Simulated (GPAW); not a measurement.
**CdTe (P6_3mc): G0W0 with GPAW, start to end**

Wanted: ground state, empty states, screening and self-energy for CdTe (P6_3mc).

Method: LDA and many-body steps on it, plane waves, in GPAW 26.7.0.

## (1) The starting structure

Symmetry: P6_3mc, No. 186, hexagonal system. The conventional cell has a = 4.633 Å, b = 4.633 Å, c = 7.602 Å, α = 90.00°, β = 90.00°, γ = 120.00°. Nearest to Cd lie 4 Te at 2.84 to 2.85 Å. Te has 4 Cd at 2.84 to 2.85 Å nearest. Farther neighbours and most contacts between anions are not listed.

The cell and positions are those that the Materials Project relaxed with its own functionals (PBE, PBE+U or r2SCAN), kept fixed. This is not the form that CdTe usually takes at ambient conditions. Spin-orbit coupling is left out unless a step names it.

## (2) Ground state

This step: GPAW 26.7.0; DFT, LDA, plane waves, PAW.

The ground-state density comes first.

File run.py:

```python
import json
import numpy as np
from gpaw.mpi import world
from ase import Atoms
from gpaw import GPAW, PW, FermiDirac

atoms = Atoms(['Cd', 'Cd', 'Te', 'Te'],
    cell=[[4.6332671542, 0.0000000000, 0.0000000000],
      [-2.3166335771, 4.0125270580, 0.0000000000],
      [0.0000000000, 0.0000000000, 7.6024321800]],
    scaled_positions=[[0.3333333333, 0.6666666667, 0.0003645600],
      [0.6666666667, 0.3333333333, 0.5003645600],
      [0.3333333333, 0.6666666667, 0.3746354400],
      [0.6666666667, 0.3333333333, 0.8746354400]],
    pbc=(True, True, True))
calc = GPAW(mode=PW(450),
    xc='LDA',
    kpts={'size': (6, 6, 4), 'gamma': True},
    occupations=FermiDirac(0.001),
    nbands=-8,
    convergence={'density': 1e-6, 'bands': -3},
    maxiter=100,
    txt='gs.txt')
atoms.calc = calc
res = {'energy': atoms.get_potential_energy()}
kpts = calc.get_ibz_k_points()
res['kpts'] = kpts
res['eigenvalues'] = [calc.get_eigenvalues(kpt=k) for k in range(len(kpts))]
res['n_electrons'] = calc.get_number_of_electrons()
calc.write('gs.gpw')

if world.rank == 0:
    with open('result.json', 'w') as f:
        json.dump(res, f, default=lambda x: x.tolist())
```

Run with:

```
$ mpirun -n 4 gpaw python run.py
```

Numbers of over 12 decimals in the logs are rounded to 6 here.

Log:

```text
__  _  _
 | _ |_)|_||  |
 |__||  | ||/\| - 26.7.0

Input parameters:
  mode=PW(ecut=450.000000),
  convergence={'density': 1e-06, 'bands': -3},
  kpts=MonkhorstPack(size=(6, 6, 4), gamma=True),
  maxiter=100,
  nbands=-8,
  occupations=Occupations(name='fermi-dirac', width=0.001, fixmagmom=False),
  xc=XC(name='LDA')
  [... matrices ...]
Diagonalizing LCAO Hamiltonian
Converting LCAO to pw mode

             Te

        Te   Cd

        Cd

Atoms  # Å, Bohr magnetons
|   | symbol |         x |        y |        z |    initial magnetic moments |
| 0 |     Cd | -0.000000 | 2.675018 | 0.002772 | ( 0.0000,  0.0000,  0.0000) |
| 1 |     Cd |  2.316634 | 1.337509 | 3.803988 | ( 0.0000,  0.0000,  0.0000) |
| 2 |     Te | -0.000000 | 2.675018 | 2.848141 | ( 0.0000,  0.0000,  0.0000) |
| 3 |     Te |  2.316634 | 1.337509 | 6.649357 | ( 0.0000,  0.0000,  0.0000) |

Unit cell  # Å
| periodic |         x |        y |        z |  lengths |     angles |
|      yes |  4.633267 | 0.000000 | 0.000000 | 4.633267 |  90.000000 |
|      yes | -2.316634 | 4.012527 | 0.000000 | 4.633267 |  90.000000 |
|      yes |  0.000000 | 0.000000 | 7.602432 | 7.602432 | 120.000000 |

Number of symmetries: 6
Symmetry operations  # r_c * U_cc + t_c -> r_c
|   | kind |            matrix            |
| 0 |  σ   |  1, 1, 0,  0,-1, 0,  0, 0, 1 |
| 1 |  E   |  1, 0, 0,  0, 1, 0,  0, 0, 1 |
| 2 |  C3  |  0, 1, 0, -1,-1, 0,  0, 0, 1 |
| 3 |  σ   |  0,-1, 0, -1, 0, 0,  0, 0, 1 |
| 4 |  σ   | -1, 0, 0,  1, 1, 0,  0, 0, 1 |
| 5 |  C3  | -1,-1, 0,  1, 0, 0,  0, 0, 1 |

BZ-sampling:
  Number of BZ points: 144
  Number of IBZ points: 24

  Monkhorst-Pack size: [6, 6, 4]
  Monkhorst-Pack shift: [0.083333, 0.083333, 0.125]

K-points  # in reciprocal-cell coordinates
|     |                                coordinates |     weight |
|   0 | (  0.00000000,   0.00000000,   0.00000000) | 0.00694444 |
|   1 | (  0.00000000,   0.00000000,   0.25000000) | 0.01388889 |
|   2 | (  0.00000000,   0.00000000,   0.50000000) | 0.00694444 |
|   3 | (  0.16666667,   0.00000000,  -0.25000000) | 0.04166667 |
|   4 | (  0.16666667,   0.00000000,   0.00000000) | 0.04166667 |
|   5 | (  0.16666667,   0.00000000,   0.25000000) | 0.04166667 |
|   6 | (  0.16666667,   0.00000000,   0.50000000) | 0.04166667 |
|   7 | (  0.33333333,  -0.16666667,   0.00000000) | 0.04166667 |
|   8 | (  0.33333333,  -0.16666667,   0.25000000) | 0.08333333 |
|   9 | (  0.33333333,  -0.16666667,   0.50000000) | 0.04166667 |
| ... |                                            |            |
|  23 | (  0.50000000,   0.50000000,   0.50000000) | 0.02083333 |

Plane wave coefficients: 3114
Cutoff: 450.000000 eV

Spin-components: 1 (collinear spins)
Bands:           26
Projectors:      22
Spin-degeneracy: 2
Datatype:        complex128

  Storage: CPU
  Wave functions: 30_221_568 bytes (7_555_392 per core)
  Projectors: 27_896_832 bytes (6_974_208 per core)
  [... matrices ...]
Parallelization:
  kpt:    4
  domain: 1
  band:   1

Density:
  Valence electrons: 36.0
  Components: 1
  Grid points: [24 24 40]
  Charge: 0.0  # |e|

Potential:
  Grid points: [24 24 40]

species:
  Cd:
    name:    Cadmium
    Z:       48.0
    valence: 12
    core:    36
    charge:  0.0  # [|e|]
    compensation charges:
      type: gauss
      rc: 0.38  # [Å]
      lmax: 2
    cutoffs:
      filter: 2.12  # [Å]
      core: 2.62  # [Å]
    projectors
    | kind |    occ | energy [eV] | rcut [Å] |
    |   5s |  2.000 |      -5.950 |    1.191 |
    |   5p |  0.000 |      -1.328 |    1.228 |
    |   4d | 10.000 |     -11.904 |    1.164 |
    |    s |        |      21.261 |    1.191 |
    |    p |        |      25.883 |    1.228 |
    |    d |        |      15.307 |    1.164 |

    Using partial waves for Cd as LCAO basis

  Te:
    name:    Tellurium
    Z:       52.0
    valence: 6
    core:    46
    charge:  0.0  # [|e|]
    compensation charges:
      type: gauss
      rc: 0.36  # [Å]
      lmax: 2
    cutoffs:
      filter: 2.09  # [Å]
      core: 3.17  # [Å]
    projectors
    | kind |    occ | energy [eV] | rcut [Å] |
    |   5s |  2.000 |     -15.337 |    1.180 |
    |   5p |  4.000 |      -6.113 |    1.196 |
    |    s |        |      11.875 |    1.180 |
    |    p |        |      21.098 |    1.196 |
    |    d |        |       0.000 |    1.238 |

    Using partial waves for Te as LCAO basis

Reference energy: -673346.925590  # eV

eigensolver:
  PPCG
  Converge bands: -3
  niter=2

density mixing:
  MSR1-Mixer
  Pratt-step length: 0.05
  Maximum mixing coefficient: 0.75
  Old densities: 10
  SVD Regularization: 0.005
  Good broyden scale: 1.0
  Trust region scale: 1.0
  Backstep threshold: 4.0
  History deletion threshold: 6.0
  Fourier metric: weight=20.0, sigma=0.015

occupation numbers:
  Fermi-Dirac:
    width: 0.0010  # eV

poisson solver:
  ecut: 3600.000000  # eV

xc functional:
  name: None

Initialization done in: 1.738 s

convergence criteria:
- Maximum integral of absolute [dens]ity change: 1e-06 electrons / valence electron
- Maximum [total energy] change in last 3 cyles: 0.0005 eV / valence electron
- Maximum integral of absolute [eigenst]ate change: 4e-08 eV^2 / valence electron
maximum number of iterations: 100

SCF iterations
|iter     |     time |      energy | eigst |  dens |
|iter:   1|  |  -12.938066 | +0.32 |       |
|iter:   2|  |  -12.848610 | -1.13 | -1.28 |
|iter:   3|  |  -12.491205 | -1.35 | -1.32 |
|iter:   4|  |  -12.477469 | -3.03 | -1.77 |
|iter:   5|  |  -12.475039c| -3.54 | -2.25 |
|iter:   6|  |  -12.475035c| -5.09 | -2.90 |
|iter:   7|  |  -12.475037c| -6.46 | -3.50 |
|iter:   8|  |  -12.475037c| -7.48c| -4.36 |
|iter:   9|  |  -12.475037c| -8.14c| -5.22 |
|iter:  10|  |  -12.475037c| -8.64c| -5.87 |
|iter:  11|  |  -12.475037c| -8.86c| -6.26c|

Converged in 11 steps
SCF loop duration: 3.129 s (0.284 s/step)
Energy contributions relative to reference atoms: (reference = -673346.925590)
  [... matrices ...]
Energy contributions:
  Kinetic:          24.332088
  Coulomb:         -23.037604
  Zero:              0.493325
  External:          0.000000
  Xc:              -14.262846
  Entropy:          -0.000000
  Spinorbit:         0.000000
  ----------------------------
  Free energy:     -12.475037
  Extrapolated:    -12.475037

dipole moment: (-0.000078, -0.000135, -20.000407)  # |e|*Ang

Fermi level: 3.242
Eigenvalues  # (at kpt = [0.000, 0.000, 0.000])
| band index |      eig [eV] | occ [0-2] |
|          0 |        -8.022 |     2.000 |
|        ... |               |           |
|         10 |        -4.809 |     2.000 |
|         11 |        -4.516 |     2.000 |
|         12 |        -1.266 |     2.000 |
|         13 |         2.297 |     2.000 |
|         14 |         2.297 |     2.000 |
|         15 |         2.980 |     2.000 |
|         16 |         3.055 |     2.000 |
|         17 |         3.055 |     2.000 |
|         18 |         3.489 |     0.000 |
|         19 |         4.496 |     0.000 |
|         20 |         7.516 |     0.000 |
|         21 |         7.516 |     0.000 |
|         22 |         7.728 |     0.000 |
|         23 |         8.684 |     0.000 |
|         24 |         8.684 |     0.000 |
|         25 |        10.328 |     0.000 |

Gap: 0.434 eV
Transition (v -> c):
  (s=0, k=0, n=17, [0.00, 0.00, 0.00]) -> (s=0, k=0, n=18, [0.00, 0.00, 0.00])
No difference between direct/indirect transitions
# Writing to gs.gpw (mode='')
  [... matrices ...]
```

Run time: 6.3 s. Hardware: 4 MPI ranks of AMD EPYC 9R45, shared host; peak memory 0.79 GiB; 24 s of CPU time.

This step gave:

* total energy: -12.48 eV
* gap: 0.4341 eV
* k of the valence top: 0, 0, 0
* k of the conduction bottom: 0, 0, 0
* least direct gap: 0.4341 eV

The gap is direct, at Γ.

## (3) Bands along the symmetry lines

The cheap functional maps the bands first; the places of the edges decide which points the dearer methods must see.

File run.py:

```python
import json
import numpy as np
from gpaw.mpi import world
from gpaw import GPAW

path = [[0.000000, 0.000000, 0.000000],
    [0.062500, 0.000000, 0.000000],
    [0.125000, 0.000000, 0.000000],
    [0.187500, 0.000000, 0.000000],
    [0.250000, 0.000000, 0.000000],
    [0.312500, 0.000000, 0.000000],
    [0.375000, 0.000000, 0.000000],
    [0.437500, 0.000000, 0.000000],
    [0.500000, 0.000000, 0.000000],
    [0.479167, 0.041667, 0.000000],
    [0.458333, 0.083333, 0.000000],
    [0.437500, 0.125000, 0.000000],
    [0.416667, 0.166667, 0.000000],
    [0.395833, 0.208333, 0.000000],
    [0.375000, 0.250000, 0.000000],
    [0.354167, 0.291667, 0.000000],
    [0.333333, 0.333333, 0.000000],
    [0.291667, 0.291667, 0.000000],
    [0.250000, 0.250000, 0.000000],
    [0.208333, 0.208333, 0.000000],
    [0.166667, 0.166667, 0.000000],
    [0.125000, 0.125000, 0.000000],
    [0.083333, 0.083333, 0.000000],
    [0.041667, 0.041667, 0.000000],
    [0.000000, 0.000000, 0.000000],
    [0.000000, 0.000000, 0.062500],
    [0.000000, 0.000000, 0.125000],
    [0.000000, 0.000000, 0.187500],
    [0.000000, 0.000000, 0.250000],
    [0.000000, 0.000000, 0.312500],
    [0.000000, 0.000000, 0.375000],
    [0.000000, 0.000000, 0.437500],
    [0.000000, 0.000000, 0.500000],
    [0.062500, 0.000000, 0.500000],
    [0.125000, 0.000000, 0.500000],
    [0.187500, 0.000000, 0.500000],
    [0.250000, 0.000000, 0.500000],
    [0.312500, 0.000000, 0.500000],
    [0.375000, 0.000000, 0.500000],
    [0.437500, 0.000000, 0.500000],
    [0.500000, 0.000000, 0.500000],
    [0.479167, 0.041667, 0.500000],
    [0.458333, 0.083333, 0.500000],
    [0.437500, 0.125000, 0.500000],
    [0.416667, 0.166667, 0.500000],
    [0.395833, 0.208333, 0.500000],
    [0.375000, 0.250000, 0.500000],
    [0.354167, 0.291667, 0.500000],
    [0.333333, 0.333333, 0.500000],
    [0.291667, 0.291667, 0.500000],
    [0.250000, 0.250000, 0.500000],
    [0.208333, 0.208333, 0.500000],
    [0.166667, 0.166667, 0.500000],
    [0.125000, 0.125000, 0.500000],
    [0.083333, 0.083333, 0.500000],
    [0.041667, 0.041667, 0.500000],
    [0.000000, 0.000000, 0.500000],
    [0.500000, 0.000000, 0.500000],
    [0.500000, 0.000000, 0.437500],
    [0.500000, 0.000000, 0.375000],
    [0.500000, 0.000000, 0.312500],
    [0.500000, 0.000000, 0.250000],
    [0.500000, 0.000000, 0.187500],
    [0.500000, 0.000000, 0.125000],
    [0.500000, 0.000000, 0.062500],
    [0.500000, -0.000000, 0.000000],
    [0.333333, 0.333333, 0.500000],
    [0.333333, 0.333333, 0.437500],
    [0.333333, 0.333333, 0.375000],
    [0.333333, 0.333333, 0.312500],
    [0.333333, 0.333333, 0.250000],
    [0.333333, 0.333333, 0.187500],
    [0.333333, 0.333333, 0.125000],
    [0.333333, 0.333333, 0.062500],
    [0.333333, 0.333333, 0.000000]]
calc = GPAW('gs.gpw').fixed_density(kpts=path,
    symmetry='off',
    nbands=28,
    convergence={'bands': 24},
    txt='bands.txt')
res = {}
kpts = calc.get_ibz_k_points()
res['kpts'] = kpts
res['eigenvalues'] = [calc.get_eigenvalues(kpt=k) for k in range(len(kpts))]
res['n_electrons'] = calc.get_number_of_electrons()

if world.rank == 0:
    with open('result.json', 'w') as f:
        json.dump(res, f, default=lambda x: x.tolist())
```

Run with:

```
$ mpirun -n 4 gpaw python run.py
```

Log:

```text
Diagonalizing LCAO Hamiltonian
Converting LCAO to pw mode
convergence criteria:
- Maximum integral of absolute [eigenst]ate change: 4e-08 eV^2 / valence electron
maximum number of iterations: 100

SCF iterations
|iter     |     time |      energy | eigst |  dens |
|iter:   1|  |             | +0.42 |       |
|iter:   2|  |             | -1.01 |       |
|iter:   3|  |             | -2.19 |       |
[...]
|iter:   7|  |             | -6.28 |       |
|iter:   8|  |             | -7.19 |       |
|iter:   9|  |             | -7.91c|       |
SCF steps: 9
  __  _  _
 | _ |_)|_||  |
 |__||  | ||/\| - 26.7.0

Input parameters:
  mode=PW(ecut=450.000000),
  convergence={'bands': 24},
  gpts=array([24, 24, 40]),
  kpts=KPoints(kpts=array([[ 0.      ,  0.      ,  0.      ],
         [ 0.0625  ,  0.      ,  0.      ],
         [ 0.125   ,  0.      ,  0.      ],
         [ 0.1875  ,  0.      ,  0.      ],
[...]
[ 0.479167,  0.041667,  0.      ],
         [ 0.458333,  0.083333,  0.      ],
[...]
[ 0.416667,  0.166667,  0.      ],
[...]
[ 0.5     ,  0.      ,  0.0625  ],
         [ 0.5     , -0.      ,  0.      ],
[...]
[ 0.333333,  0.333333,  0.125   ],
         [ 0.333333,  0.333333,  0.0625  ],
         [ 0.333333,  0.333333,  0.      ]])),
  maxiter=100,
  nbands=28,
  occupations=Occupations(name='fermi-dirac', width=0.001, fixmagmom=False),
  parallel={},
  symmetry=Symmetry(point_group=False, time_reversal=False),
  xc=XC(name='LDA')
```

It took 11 s on 4 MPI ranks; peak memory 0.94 GiB.

Numbers from this step:

| Item | Value |
| --- | --- |
| gap | 0.4341 eV |
| k of the valence top | 0, 0, 0 |
| k of the conduction bottom | 0, 0, 0 |
| least direct gap | 0.4341 eV |

The gap is 0.434 eV, as in the run before at this level.

Electronic bands along the path, in eV, zero at the top of the highest filled band:

| point | band 15 | band 16 | band 17 | band 18 | band 19 | band 20 | band 21 | band 22 |
| --- | --- | --- | --- | --- | --- | --- | --- | --- |
| Γ | -0.76 | -0.08 | 0.00 | 0.00 | 0.43 | 1.44 | 4.46 | 4.46 |
| halfway | -2.23 | -1.33 | -0.56 | -0.39 | 2.12 | 2.55 | 4.25 | 4.73 |
| M | -2.60 | -1.78 | -1.37 | -0.75 | 2.34 | 2.46 | 4.00 | 5.12 |
| halfway | -2.61 | -2.12 | -1.49 | -1.28 | 3.18 | 3.26 | 3.64 | 5.30 |
| K | -2.90 | -1.87 | -1.87 | -1.69 | 3.29 | 3.92 | 3.92 | 6.22 |
| halfway | -2.44 | -1.69 | -0.73 | -0.67 | 2.52 | 3.18 | 4.08 | 4.38 |
| Γ | -0.76 | -0.08 | 0.00 | 0.00 | 0.43 | 1.44 | 4.46 | 4.46 |
| halfway | -0.66 | -0.66 | -0.13 | -0.13 | 1.47 | 1.56 | 4.43 | 4.58 |
| A | -0.41 | -0.41 | -0.41 | -0.41 | 1.79 | 1.79 | 4.92 | 4.92 |
| halfway | -1.41 | -1.41 | -0.91 | -0.91 | 2.59 | 2.59 | 4.12 | 4.12 |
| L | -1.38 | -1.38 | -1.32 | -1.32 | 2.09 | 2.09 | 3.74 | 3.74 |
| halfway | -1.96 | -1.96 | -1.18 | -1.18 | 2.53 | 2.53 | 4.28 | 4.28 |
| H | -2.37 | -2.37 | -1.12 | -1.12 | 2.73 | 2.73 | 4.91 | 4.91 |
| halfway | -1.41 | -1.41 | -1.24 | -1.24 | 2.93 | 2.93 | 4.14 | 4.14 |
| A | -0.41 | -0.41 | -0.41 | -0.41 | 1.79 | 1.79 | 4.92 | 4.92 |
| jump to L | -1.38 | -1.38 | -1.32 | -1.32 | 2.09 | 2.09 | 3.74 | 3.74 |
| halfway | -2.17 | -1.65 | -1.16 | -0.93 | 2.02 | 2.38 | 4.17 | 4.30 |
| M | -2.60 | -1.78 | -1.37 | -0.75 | 2.34 | 2.46 | 4.00 | 5.12 |
| jump to H | -2.37 | -2.37 | -1.12 | -1.12 | 2.73 | 2.73 | 4.91 | 4.91 |
| halfway | -2.76 | -1.91 | -1.51 | -1.51 | 3.32 | 3.32 | 3.76 | 5.54 |
| K | -2.90 | -1.87 | -1.87 | -1.69 | 3.29 | 3.92 | 3.92 | 6.22 |

## (4) Empty states on the mesh, 3×3×2 mesh, 330 bands

The sums over transitions need many empty states on a uniform mesh; this step solves for them.

File run.py:

```python
import json
import numpy as np
from gpaw.mpi import world
from gpaw import GPAW

calc = GPAW('gs.gpw').fixed_density(kpts={'size': (3, 3, 2), 'gamma': True},
    parallel={'domain': 1, 'band': 1},
    txt='nscf.txt')
calc.diagonalize_full_hamiltonian(nbands=330)
calc.write('full.gpw', mode='all')
res = {}
kpts = calc.get_ibz_k_points()
res['kpts'] = kpts
res['eigenvalues'] = [calc.get_eigenvalues(kpt=k) for k in range(len(kpts))]
res['n_electrons'] = calc.get_number_of_electrons()

if world.rank == 0:
    with open('result.json', 'w') as f:
        json.dump(res, f, default=lambda x: x.tolist())
```

Run with:

```
$ mpirun -n 4 gpaw python run.py
```

Log:

```text
Diagonalizing LCAO Hamiltonian
Converting LCAO to pw mode
convergence criteria:
- Maximum integral of absolute [eigenst]ate change: 4e-08 eV^2 / valence electron
maximum number of iterations: 100

SCF iterations
|iter     |     time |      energy | eigst |  dens |
|iter:   1|  |             | +0.30 |       |
|iter:   2|  |             | -1.30 |       |
|iter:   3|  |             | -2.39 |       |
[...]
|iter:   7|  |             | -5.82 |       |
|iter:   8|  |             | -6.71 |       |
|iter:   9|  |             | -7.50c|       |
SCF steps: 9
  __  _  _
 | _ |_)|_||  |
 |__||  | ||/\| - 26.7.0

Input parameters:
  mode=PW(ecut=450.000000),
  convergence={'density': 1e-06, 'bands': -3},
  gpts=array([24, 24, 40]),
  kpts=MonkhorstPack(size=(3, 3, 2), gamma=True),
  maxiter=100,
  nbands=26,
  occupations=Occupations(name='fermi-dirac', width=0.001, fixmagmom=False),
  parallel={'domain': 1, 'band': 1},
  xc=XC(name='LDA')
Matrix size: 3027x3027
# Writing to full.gpw (mode='all')
  [... matrices ...]

timing:  # [seconds]
  Total: 19.837  # ━━━━━━━━━━━━━━━━━━━━━━━━━━━━━━━━━━━━━━━━━━━━━━━━━━━━━━━━━━
```

Elapsed: 23 s, on 4 MPI ranks; peak memory 3.4 GiB.

This step gave:

* gap: 0.4341 eV
* k of the valence top: 0, 0, 0
* k of the conduction bottom: 0, 0, 0
* least direct gap: 0.4341 eV
* k points computed: 6
* lowest point of the top converged band, above the valence top: 89.5051 eV

On this mesh the gap is 0.434 eV.

[end of part 1 of 2]

[Paths, hosts, dates, memory and timing lines, banners, echoed tables and standing remarks are left out of the program output.]

[Logs are printed without paths, hosts, clocks, repeated set-up lines and the standing remarks that a program may print on its own settings, such as how far it seeks lower states.]

[Runs of the session that timed out or met a known fault of the program may be left out.]

[Hosts, paths, dates, database ids (printed as entryN), source tags and the programs' standing remarks are cut or masked in the printed files.]
